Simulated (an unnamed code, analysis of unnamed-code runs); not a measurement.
# A hop of O in YPO4 (I4_1/amd), charge 0, part 2 of 3

Aim: the barrier of one jump in YPO4 (I4_1/amd) at charge 0: V_O hop (2.6 Å). The model is a cell of 48 host atoms with 1 O taken out; O is the atom that moves.

unnamed code; plane-wave PAW DFT, PBEsol; nudged elastic band between two relaxed defect structures.

So far: The structure; Relaxation of the start point, charge 0; Relaxation of the end point, charge 0.

## Step 4: Nudged elastic band, charge 0

5 movable images are laid between the ends on straight lines. Each image feels the true force across the path and a spring force along it. The highest image is set to climb to the top of the path.

This step: plane-wave PAW DFT, PBEsol; nudged elastic band between two relaxed defect structures.

q0.neb/input.yaml reads:

```yaml
crystal:
  lattice:
    - [0.0, 6.89167441, 6.00136777]
    - [6.89167441, 0.0, 6.00136777]
    - [6.89167441, 6.89167441, 0.0]
  atoms:
    - { symbol: "Y", position: [0.0008204, 0.00285697, -0.00012982] }
    - { symbol: "Y", position: [0.24793415, 0.25207155, 0.24859178] }
    - { symbol: "Y", position: [0.49839249, 0.50299388, 0.50230533] }
    - { symbol: "Y", position: [0.75209708, 0.74789905, 0.75276655] }
    - { symbol: "Y", position: [0.1226894, 0.62080078, 0.87800415] }
    - { symbol: "Y", position: [0.37552048, 0.87653087, 0.12390992] }
    - { symbol: "Y", position: [0.62783783, 0.11961325, 0.37285912] }
    - { symbol: "Y", position: [0.87678609, 0.37527448, 0.62516782] }
    - { symbol: P, position: [0.12574473, 0.62623116, 0.37417092] }
    - { symbol: P, position: [0.37473811, 0.87394239, 0.62595457] }
    - { symbol: P, position: [0.62652556, 0.12545216, 0.8749446] }
    - { symbol: P, position: [0.85932943, 0.37903017, 0.14138754] }
    - { symbol: P, position: [-0.00034572, 0.00122055, 0.49975728] }
    - { symbol: P, position: [0.25553182, 0.25004634, 0.74516118] }
    - { symbol: P, position: [0.50093802, 0.49993778, 0.00103691] }
    - { symbol: P, position: [0.75244016, 0.7468342, 0.24825291] }
    - { symbol: O, position: [0.08800888, 0.25645473, 0.73761786] }
    - { symbol: O, position: [0.33371866, 0.50583304, 0.99305323] }
    - { symbol: O, position: [0.58451962, 0.75149746, 0.24156331] }
    - { symbol: O, position: [0.82914079, 0.01150357, 0.49384171] }
    - { symbol: O, position: [0.20663111, 0.88054251, 0.79405747] }
    - { symbol: O, position: [0.45870406, 0.13197604, 0.04377524] }
    - { symbol: O, position: [0.95691222, 0.63376653, 0.5419902] }
    - { symbol: O, position: [0.13238123, 0.45830914, 0.36709669] }
    - { symbol: O, position: [0.38237478, 0.70514036, 0.61832001] }
    - { symbol: O, position: [0.63359467, 0.95709282, 0.86831077] }
    - { symbol: O, position: [0.87830137, 0.20731959, 0.12239646] }
    - { symbol: O, position: [0.00763673, 0.83191294, 0.66697874] }
    - { symbol: O, position: [0.26307329, 0.08138404, 0.912682] }
    - { symbol: O, position: [0.50684964, 0.33379502, 0.17155269] }
    - { symbol: O, position: [0.75912812, 0.57689388, 0.41617693] }
    - { symbol: O, position: [0.16758153, 0.9937177, 0.33126502] }
    - { symbol: O, position: [0.42591959, 0.24658604, 0.5747828] }
    - { symbol: O, position: [0.66943513, 0.49186267, 0.83311639] }
    - { symbol: O, position: [0.92054115, 0.74353754, 0.0801584] }
    - { symbol: O, position: [0.04411063, 0.36763051, 0.13215096] }
    - { symbol: O, position: [0.29450549, 0.61853928, 0.38138115] }
    - { symbol: O, position: [0.54401974, 0.86626387, 0.63212323] }
    - { symbol: O, position: [0.79478186, 0.11906879, 0.88174279] }
    - { symbol: O, position: [0.1189374, 0.79490773, 0.20592317] }
    - { symbol: O, position: [0.36858255, 0.04171411, 0.45666913] }
    - { symbol: O, position: [0.61931125, 0.2937394, 0.70619001] }
    - { symbol: O, position: [0.86853711, 0.54318878, 0.95661374] }
    - { symbol: O, position: [0.24722014, 0.41809654, 0.75347001] }
    - { symbol: O, position: [0.49317165, 0.66908151, 0.00725701] }
    - { symbol: O, position: [0.74235717, 0.91444955, 0.25832402] }
[... 1 line left out ...]
basis:
  ecutwfc: 420
  xc_grid: 2
hamiltonian:
  xc: pbesol
kpoints:
  mp_grid: { grid: [1, 1, 1] }
scf:
  occupations: { method: fixed }
  max_iter: 100
output:
  forces: true
neb:
  images: 5
  f_tol: 0.05
  climbing: true
  initial_path: linear
  max_iterations: 45
  order_check: false
  final_atoms:
    - { symbol: "Y", position: [0.00065466, 0.00182294, 0.00138455] }
    - { symbol: "Y", position: [0.25431745, 0.24677739, 0.25222562] }
    - { symbol: "Y", position: [0.50481594, 0.49765566, 0.49722791] }
    - { symbol: "Y", position: [0.75189978, 0.74686314, 0.75216011] }
    - { symbol: "Y", position: [0.12483626, 0.63017253, 0.86889608] }
    - { symbol: "Y", position: [0.37725663, 0.8731326, 0.12458176] }
    - { symbol: "Y", position: [0.63000723, 0.12892167, 0.3701078] }
    - { symbol: "Y", position: [0.87596849, 0.37443589, 0.62589349] }
    - { symbol: P, position: [0.1262283, 0.62424627, 0.37554677] }
    - { symbol: P, position: [0.37798019, 0.87582621, 0.62322343] }
    - { symbol: P, position: [0.62700861, 0.12347545, 0.87477551] }
    - { symbol: P, position: [0.89330424, 0.37070375, 0.12834337] }
    - { symbol: P, position: [0.00024298, 0.00294234, 0.49609062] }
    - { symbol: P, position: [0.25181232, 0.2497895, 0.75055393] }
    - { symbol: P, position: [0.49716418, 0.4996993, -0.00067395] }
    - { symbol: P, position: [0.75310111, 0.74849298, 0.24925171] }
[... 23 lines left out ...]
    - { symbol: O, position: [0.11914675, 0.79260385, 0.20763276] }
    - { symbol: O, position: [0.37033262, 0.0446442, 0.45442099] }
    - { symbol: O, position: [0.62036628, 0.29141507, 0.7064329] }
    - { symbol: O, position: [0.87438805, 0.54243831, 0.95660457] }
    - { symbol: O, position: [0.24583322, 0.41600514, 0.7607629] }
    - { symbol: O, position: [0.48964275, 0.66834709, 0.0057374] }
    - { symbol: O, position: [0.74518109, 0.91775353, 0.25519042] }
    - { symbol: O, position: [0.9935566, 0.17290463, 0.50073269] }
```

Started as:

```console
$ dft run input.yaml --threads 4 --pin off --max-ram 7536MiB --backend cpu --events-out ev --progress --plain --runs-dir out
```

Numbers of over 12 decimals in the logs are rounded to 6 here.

What it wrote:

```text
[...]
Warning: neb: disabling space-group detection — the band's intermediate images generally break the endpoint symmetry, so no spatial operation reduces the k-mesh or symmetrises the density, except that a semilocal band can use its path's symmetry ahead of [...]
[...]
parallel-image band execution: 4 concurrent image workers
NEB image 0
Crystal: 47 atoms, lattice volume = 570.072 Å³
Basis set: ecut = 420 eV, 11153 PW (Γ), exchange–correlation on 128×128×144 points (8 copies of the dense FFT grid, shifted against one another)
Bands: 204, of which v1, the nominal top of the filled ones, is band 157 counted from 1 (156 counted from 0)
Symmetry: 1 space group operations
k-points: 1
[...]
SCF iter   1: F=—  HF=-53733.133922 eV  |F-HF|=—  |Δ(HF+E_count)|=         —  Δρ=1.45e-2  dr2=9.38e-1  ethr=1.77e-3  ⟨swp⟩=7.0  Hψ=776  notcnv=0  defer=44
[...]
SCF iter   9: F=-53732.888851 eV  HF=-53732.888851 eV  |F-HF|=1.05e-8  |Δ(HF+E_count)|=   1.46e-7  Δρ=1.36e-6  dr2=1.14e-8  ethr=3.18e-11  ⟨swp⟩=5.0  Hψ=676  notcnv=0
SCF 1 converged in 9 iterations: F = -53732.888851 eV  dr2 = 1.14e-8
[...]
NSCF: frozen V_eff on 1 k-points
NEB image 6
SCF iter   1: F=—  HF=-53733.134334 eV  |F-HF|=—  |Δ(HF+E_count)|=         —  Δρ=1.45e-2  dr2=9.39e-1  ethr=1.77e-3  ⟨swp⟩=7.0  Hψ=776  notcnv=0  defer=44
[...]
SCF iter   9: F=-53732.888831 eV  HF=-53732.888831 eV  |F-HF|=1.02e-8  |Δ(HF+E_count)|=   1.49e-7  Δρ=1.34e-6  dr2=1.12e-8  ethr=3.18e-11  ⟨swp⟩=5.0  Hψ=677  notcnv=0
SCF 2 converged in 9 iterations: F = -53732.888831 eV  dr2 = 1.12e-8
[...]
NEB end point (image 0): max|allowed force component| = 3.222e-3 eV/Å (the criterion of neb.relax_end_points is 1.000e-2)
NEB end point (image 6): max|allowed force component| = 9.594e-3 eV/Å (the criterion of neb.relax_end_points is 1.000e-2)
NEB image 1
SCF iter   1: F=—  HF=-53727.613796 eV  |F-HF|=—  |Δ(HF+E_count)|=         —  Δρ=1.54e-2  dr2=1.31e0  ethr=1.77e-3  ⟨swp⟩=6.0  Hψ=795  notcnv=0  defer=45
[...]
SCF iter   9: F=-53727.236766 eV  HF=-53727.236766 eV  |F-HF|=2.09e-8  |Δ(HF+E_count)|=   1.56e-7  Δρ=2.47e-6  dr2=3.86e-8  ethr=3.18e-11  ⟨swp⟩=3.0  Hψ=775  notcnv=0
SCF 3 converged in 9 iterations: F = -53727.236766 eV  dr2 = 3.86e-8
NEB image 2
SCF iter   1: F=—  HF=-53698.133108 eV  |F-HF|=—  |Δ(HF+E_count)|=         —  Δρ=8.18e-2  dr2=3.35e1  ethr=1.77e-3  ⟨swp⟩=6.0  Hψ=730  notcnv=0  defer=44
[...]
SCF iter  12: F=-53689.245632 eV  HF=-53689.245632 eV  |F-HF|=2.91e-11  |Δ(HF+E_count)|=   3.79e-9  Δρ=1.53e-6  dr2=1.22e-8  ethr=3.18e-11  ⟨swp⟩=5.0  Hψ=665  notcnv=0
SCF 4 converged in 12 iterations: F = -53689.245632 eV  dr2 = 1.22e-8
NEB image 3
SCF iter   1: F=—  HF=-58522.015612 eV  |F-HF|=—  |Δ(HF+E_count)|=         —  Δρ=1.06e0  dr2=2.08e4  ethr=1.77e-3  ⟨swp⟩=48.0  Hψ=6205  notcnv=2  defer=47
[...]
SCF iter  16: F=-53642.367948 eV  HF=-53642.367948 eV  |F-HF|=2.26e-8  |Δ(HF+E_count)|=   2.88e-7  Δρ=3.61e-6  dr2=7.24e-8  ethr=3.18e-11  ⟨swp⟩=6.0  Hψ=789  notcnv=0
SCF 5 converged in 16 iterations: F = -53642.367948 eV  dr2 = 7.24e-8
NEB image 4
SCF iter   1: F=—  HF=-53698.129243 eV  |F-HF|=—  |Δ(HF+E_count)|=         —  Δρ=8.18e-2  dr2=3.35e1  ethr=1.77e-3  ⟨swp⟩=6.0  Hψ=731  notcnv=0  defer=44
[...]
SCF iter  11: F=-53689.239659 eV  HF=-53689.239659 eV  |F-HF|=1.81e-8  |Δ(HF+E_count)|=   2.25e-7  Δρ=4.50e-6  dr2=9.31e-8  ethr=3.18e-11  ⟨swp⟩=6.0  Hψ=756  notcnv=0
SCF 6 converged in 11 iterations: F = -53689.239659 eV  dr2 = 9.31e-8
NEB image 5
SCF iter   1: F=—  HF=-53727.612618 eV  |F-HF|=—  |Δ(HF+E_count)|=         —  Δρ=1.54e-2  dr2=1.31e0  ethr=1.77e-3  ⟨swp⟩=6.0  Hψ=795  notcnv=0  defer=45
[...]
SCF iter   9: F=-53727.235508 eV  HF=-53727.235508 eV  |F-HF|=2.06e-8  |Δ(HF+E_count)|=   1.53e-7  Δρ=2.49e-6  dr2=3.93e-8  ethr=3.18e-11  ⟨swp⟩=3.0  Hψ=775  notcnv=0
SCF 7 converged in 9 iterations: F = -53727.235508 eV  dr2 = 3.93e-8
NEB iter   1: max|band force component| = 3.243e2 eV/Å  barrier→ = 90.5209 eV  barrier← = 90.5209 eV  Δτ_max = 0.2000 Å  (75 SCF iters)
NEB image 1
[...]
iter 1 solved again at ethr=5.22e-4 eV; its pass at ethr=3.10e-3 eV (dr2=1.64e0 eV) is discarded
[...]
SCF iter  10: F=-53730.771618 eV  HF=-53730.771618 eV  |F-HF|=3.64e-10  |Δ(HF+E_count)|=   7.51e-8  Δρ=1.71e-6  dr2=1.62e-8  ethr=3.18e-11  ⟨swp⟩=5.0  Hψ=610  notcnv=0
SCF 8 converged in 10 iterations: F = -53730.771618 eV  dr2 = 1.62e-8
NEB image 2
SCF iter   1: F=—  HF=-53728.388522 eV  |F-HF|=—  |Δ(HF+E_count)|=         —  Δρ=5.56e-2  dr2=9.90e0  ethr=3.10e-3  ⟨swp⟩=5.0  Hψ=634  notcnv=0  defer=44
[...]
SCF iter  10: F=-53725.584458 eV  HF=-53725.584457 eV  |F-HF|=4.20e-8  |Δ(HF+E_count)|=   3.95e-7  Δρ=3.80e-6  dr2=8.84e-8  ethr=3.18e-11  ⟨swp⟩=6.0  Hψ=687  notcnv=0
SCF 9 converged in 10 iterations: F = -53725.584458 eV  dr2 = 8.84e-8
NEB image 3
SCF iter   1: F=—  HF=-53721.099077 eV  |F-HF|=—  |Δ(HF+E_count)|=         —  Δρ=5.77e-2  dr2=1.20e1  ethr=3.10e-3  ⟨swp⟩=6.0  Hψ=618  notcnv=0  defer=45
[...]
SCF iter  10: F=-53717.591219 eV  HF=-53717.591219 eV  |F-HF|=1.88e-8  |Δ(HF+E_count)|=   7.46e-8  Δρ=2.71e-6  dr2=3.72e-8  ethr=3.18e-11  ⟨swp⟩=7.0  Hψ=679  notcnv=0
SCF 10 converged in 10 iterations: F = -53717.591219 eV  dr2 = 3.72e-8
NEB image 4
SCF iter   1: F=—  HF=-53728.412989 eV  |F-HF|=—  |Δ(HF+E_count)|=         —  Δρ=5.56e-2  dr2=9.89e0  ethr=3.10e-3  ⟨swp⟩=5.0  Hψ=634  notcnv=0  defer=44
[...]
SCF iter  10: F=-53725.609111 eV  HF=-53725.609111 eV  |F-HF|=4.13e-8  |Δ(HF+E_count)|=   3.94e-7  Δρ=3.85e-6  dr2=9.03e-8  ethr=3.18e-11  ⟨swp⟩=6.0  Hψ=687  notcnv=0
SCF 11 converged in 10 iterations: F = -53725.609111 eV  dr2 = 9.03e-8
NEB image 5
[...]
SCF iter  10: F=-53730.773973 eV  HF=-53730.773973 eV  |F-HF|=3.06e-10  |Δ(HF+E_count)|=   7.35e-8  Δρ=1.67e-6  dr2=1.57e-8  ethr=3.18e-11  ⟨swp⟩=5.0  Hψ=612  notcnv=0
SCF 12 converged in 10 iterations: F = -53730.773973 eV  dr2 = 1.57e-8
NEB iter   2: max|band force component| = 5.601e1 eV/Å  barrier→ = 15.2976 eV  barrier← = 15.2976 eV  Δτ_max = 0.2000 Å  (50 SCF iters)
NEB image 1
[...]
SCF iter   9: F=-53732.087191 eV  HF=-53732.087191 eV  |F-HF|=3.61e-8  |Δ(HF+E_count)|=   1.53e-7  Δρ=4.34e-6  dr2=8.68e-8  ethr=3.18e-11  ⟨swp⟩=6.0  Hψ=707  notcnv=0
SCF 13 converged in 9 iterations: F = -53732.087191 eV  dr2 = 8.68e-8
NEB image 2
[...]
NEB iter  36: max|band force component| = 6.449e-1 eV/Å  barrier→ = 3.7121 eV  barrier← = 3.7121 eV  CI = image 4  Δτ_max = 0.0437 Å  (36 SCF iters)
NEB iter  37: max|band force component| = 4.360e-1 eV/Å  barrier→ = 3.6617 eV  barrier← = 3.6616 eV  CI = image 4  Δτ_max = 0.0434 Å  (37 SCF iters)
NEB iter  38: max|band force component| = 1.727e-1 eV/Å  barrier→ = 3.6413 eV  barrier← = 3.6413 eV  CI = image 4  Δτ_max = 0.1017 Å  (36 SCF iters)
NEB iter  39: max|band force component| = 3.733e-1 eV/Å  barrier→ = 3.6384 eV  barrier← = 3.6384 eV  CI = image 4  Δτ_max = 0.0493 Å  (39 SCF iters)
NEB iter  40: max|band force component| = 1.691e-1 eV/Å  barrier→ = 3.6383 eV  barrier← = 3.6383 eV  CI = image 4  Δτ_max = 0.0223 Å  (35 SCF iters)
NEB image 1
[...]
SCF iter   7: F=-53731.064331 eV  HF=-53731.064331 eV  |F-HF|=9.53e-10  |Δ(HF+E_count)|=   7.86e-8  Δρ=1.82e-6  dr2=1.68e-8  ethr=3.18e-11  ⟨swp⟩=5.0  Hψ=611  notcnv=0
SCF 203 converged in 7 iterations: F = -53731.064331 eV  dr2 = 1.68e-8
NEB image 2
[...]
SCF iter   7: F=-53730.620241 eV  HF=-53730.620241 eV  |F-HF|=5.20e-9  |Δ(HF+E_count)|=   1.12e-7  Δρ=2.00e-6  dr2=2.06e-8  ethr=3.18e-11  ⟨swp⟩=5.0  Hψ=616  notcnv=0
SCF 204 converged in 7 iterations: F = -53730.620241 eV  dr2 = 2.06e-8
NEB image 3
[...]
SCF iter   7: F=-53731.198192 eV  HF=-53731.198192 eV  |F-HF|=4.58e-9  |Δ(HF+E_count)|=   6.98e-9  Δρ=1.15e-6  dr2=8.45e-9  ethr=3.18e-11  ⟨swp⟩=5.0  Hψ=608  notcnv=0
SCF 205 converged in 7 iterations: F = -53731.198192 eV  dr2 = 8.45e-9
NEB image 4
[...]
SCF iter   7: F=-53729.250351 eV  HF=-53729.250351 eV  |F-HF|=0.00e0  |Δ(HF+E_count)|=   3.64e-9  Δρ=2.39e-6  dr2=3.55e-8  ethr=3.18e-11  ⟨swp⟩=4.0  Hψ=711  notcnv=0
SCF 206 converged in 7 iterations: F = -53729.250351 eV  dr2 = 3.55e-8
NEB image 5
[...]
SCF iter   5: F=-53731.929118 eV  HF=-53731.929118 eV  |F-HF|=1.46e-8  |Δ(HF+E_count)|=   3.26e-8  Δρ=3.26e-6  dr2=5.79e-8  ethr=3.18e-11  ⟨swp⟩=6.0  Hψ=681  notcnv=0
SCF 207 converged in 5 iterations: F = -53731.929118 eV  dr2 = 5.79e-8
NEB image 1
[...]
NEB image 2
[...]
NEB image 3
[...]
NEB image 5
[...]
NEB image 4
[...]
the band table was solved once a step of the walk had ended and its energy, with any forces and stress, was formed, with the checks that follow a solve (1014 applications of the Hamiltonian). They found nothing against the state; [...]
NEB iter  41: max|band force component| = 4.604e-2 eV/Å  barrier→ = 3.6385 eV  barrier← = 3.6385 eV  CI = image 4  Δτ_max = 0.0000 Å  (33 SCF iters)
SCF converged after 7 iterations
Free energy (F): -53729.250351 eV
[...]
Internal energy: -53729.250351 eV  (E = F + TS)
E sigma→0 (E₀):  -53729.250351 eV
Fermi energy:    9.463768 eV
[...]
--- Forces (eV/Å), atoms counted from 1 ---
  atom   1  Y      0.00700539    -0.00236382    -0.00306974
  atom   2  Y     -0.00296063    -0.00923981     0.00465861
  [... 2 atoms left out ...]
  atom   5  Y      0.00192109    -0.00396691    -0.00575439
  [... 1 atom left out ...]
  atom   7  Y     -0.00497921    -0.00363242     0.00081223
  [... 4 atoms left out ...]
  atom  12  P      0.03286478     0.00921650    -0.00825912
  [... 7 atoms left out ...]
  atom  20  O     -0.01335109    -0.00078751     0.00588858
  [... 6 atoms left out ...]
  atom  27  O     -0.00926708    -0.00206098     0.00330519
  [... 3 atoms left out ...]
  atom  31  O     -0.00438321     0.00081862    -0.00284525
  [... 3 atoms left out ...]
  atom  35  O      0.00106202     0.00681573     0.00012063
  atom  36  O     -0.01983949    -0.00362056     0.01387771
  [... 6 atoms left out ...]
  atom  43  O     -0.00961061     0.02847719    -0.00347233
  [... 3 atoms left out ...]
  atom  47  O     -0.00285079     0.00532671    -0.00010671
  max |Σ_I F_I| component: 9.50e-5 eV/Å
--- Band table (eV) ---
[...]
this run last wrote the band of iteration 41 to <dir>
--- NEB band (7 images, 41 band iterations, 1679 SCF iterations) ---
  forward barrier  = 3.638501 eV
  backward barrier = 3.638480 eV
  climbing image's point = of an order that was not read
  energies are F+E_penalty+E_count in eV, relative to image 0
  image     s (Å)  Δ vs image 0  max|band force component| (eV/Å)
      0    0.0000      0.000000                                 —
      1    1.3084      1.824520                          2.162e-2
      2    2.6169      2.268611                          4.604e-2
      3    3.9256      1.690659                          3.133e-2
  *   4    5.2343      3.638501                          3.499e-2
      5    5.8508      0.959734                          1.208e-2
      6    6.4672      0.000021                                 —
  climbing-image geometry (image 4):
  cell:  # Å, volume = 570.0720 Å³
    - [0.0, 6.89167441, 6.00136777]
    - [6.89167441, 0.0, 6.00136777]
    - [6.89167441, 6.89167441, 0.0]
  atoms:
    - { symbol: Y, position: [-0.000488, 0.004686, 0.006175] }
    - { symbol: Y, position: [0.266517, 0.242262, 0.253371] }
    - { symbol: Y, position: [0.505737, 0.491671, 0.506132] }
    - { symbol: Y, position: [0.760939, 0.748757, 0.742109] }
    - { symbol: Y, position: [0.128504, 0.638227, 0.858997] }
    - { symbol: Y, position: [0.383951, 0.869011, 0.123779] }
    - { symbol: Y, position: [0.629275, 0.123426, 0.379320] }
    - { symbol: Y, position: [0.881507, 0.372272, 0.625109] }
    - { symbol: P, position: [0.131550, 0.621977, 0.373506] }
    - { symbol: P, position: [0.378718, 0.876825, 0.626633] }
    - { symbol: P, position: [0.634727, 0.118896, 0.875121] }
    - { symbol: P, position: [0.803856, 0.425638, 0.112658] }
    - { symbol: P, position: [0.005872, 0.007676, 0.486210] }
    - { symbol: P, position: [0.251196, 0.248352, 0.758802] }
    - { symbol: P, position: [0.498590, 0.500870, -0.004361] }
    - { symbol: P, position: [0.756991, 0.744323, 0.250292] }
    - { symbol: O, position: [0.081674, 0.260687, 0.750133] }
    - { symbol: O, position: [0.327457, 0.500200, 0.995770] }
    - { symbol: O, position: [0.588642, 0.750234, 0.243893] }
    - { symbol: O, position: [0.842756, -0.001577, 0.484270] }
    - { symbol: O, position: [0.210157, 0.886926, 0.793266] }
    - { symbol: O, position: [0.467869, 0.124886, 0.044956] }
    - { symbol: O, position: [0.961300, 0.630194, 0.539294] }
    - { symbol: O, position: [0.139935, 0.452433, 0.367202] }
    - { symbol: O, position: [0.385311, 0.710521, 0.616993] }
    - { symbol: O, position: [0.640654, 0.951530, 0.866876] }
    - { symbol: O, position: [0.863955, 0.232771, 0.112547] }
    - { symbol: O, position: [0.018489, 0.844710, 0.654709] }
    - { symbol: O, position: [0.254095, 0.080334, 0.929138] }
    - { symbol: O, position: [0.507798, 0.334676, 0.166060] }
    - { symbol: O, position: [0.762855, 0.579062, 0.420448] }
    - { symbol: O, position: [0.174316, 1.004201, 0.316259] }
    - { symbol: O, position: [0.415599, 0.236445, 0.591309] }
    - { symbol: O, position: [0.665651, 0.492620, 0.827715] }
    - { symbol: O, position: [0.926601, 0.734265, 0.082795] }
    - { symbol: O, position: [-0.296156, 0.348741, 0.336204] }
    - { symbol: O, position: [0.297724, 0.615639, 0.383698] }
    - { symbol: O, position: [0.548248, 0.868081, 0.631289] }
    - { symbol: O, position: [0.805070, 0.110960, 0.879369] }
    - { symbol: O, position: [0.125087, 0.789981, 0.205214] }
    - { symbol: O, position: [0.370915, 0.044889, 0.457677] }
    - { symbol: O, position: [0.626536, 0.287849, 0.708943] }
    - { symbol: O, position: [0.919538, 0.536023, 0.900790] }
    - { symbol: O, position: [0.258081, 0.409434, 0.767940] }
    - { symbol: O, position: [0.490204, 0.672242, -0.001998] }
    - { symbol: O, position: [0.748801, 0.915162, 0.254897] }
    - { symbol: O, position: [0.995268, 0.180882, 0.487591] }
```

Wall time 14 min (4 threads of Arm Neoverse V1, shared host); peak memory 2.1 GiB; 36 min of CPU time.

The column dr2 measures how far the density is from self-consistency, as an energy; F and HF (Harris–Foulkes) agree once it is small.

The path, image by image:

```tsv
image	path (Å)	energy (eV)	O36: x, y, z (Å)
0	0.000	0.0000	3.444, 1.215, 2.471
1	1.308	1.8245	4.176, 0.947, 1.689
2	2.617	2.2686	4.547, 0.302, 0.820
3	3.926	1.6907	4.672, -0.028, 0.443
4	5.234	3.6385	4.720, 0.276, 0.316
5	5.851	0.9597	4.709, 0.060, 0.410
6	6.467	0.0000	4.649, 0.007, 0.544
```

Numbers from this step:

| Item | Value |
| --- | --- |
| free energy | -53729.2504 eV |
| barrier forward | 3.639 eV |
| barrier backward | 3.638 eV |
| end less start | 2.05e-5 eV |
| hop length | 2.574 Å |

Track of the atom that was set to move:

```tsv
image	x (Å)	y (Å)	z (Å)	nearest neighbour	distance (Å)
0	3.444	1.215	2.471	P	1.602
1	4.176	0.947	1.689	P	1.544
2	4.547	0.302	0.82	P	1.604
3	4.672	-0.028	0.443	P	1.623
4	4.72	0.276	0.316	P	1.695
5	4.709	0.06	0.41	P	1.628
6	4.649	0.007	0.544	P	1.602
```

The band met its tolerance of 0.05 eV/Å after 41 iterations, with image 4 on top (the start counts as 0). O36, which moves farthest between the ends, has 1 P at 1.60 Å nearest at the start and 1 P at 1.70 Å at the top. The path has 2 maxima, and only the highest was climbed; it lies 1.95 eV above the dip at image 3. In at least one step between neighbouring images a covalent bond changes partner or an atom goes far. The images sample such a step coarsely, so the top may lie higher.

(Continued in part 3 of 3.)

[Logs are printed without paths, hosts, clocks, repeated set-up lines and the standing remarks that a program may print on its own settings, such as how far it seeks lower states.]

[Hosts, paths, dates, database ids (printed as entryN), source tags and the programs' standing remarks are cut or masked in the printed files.]
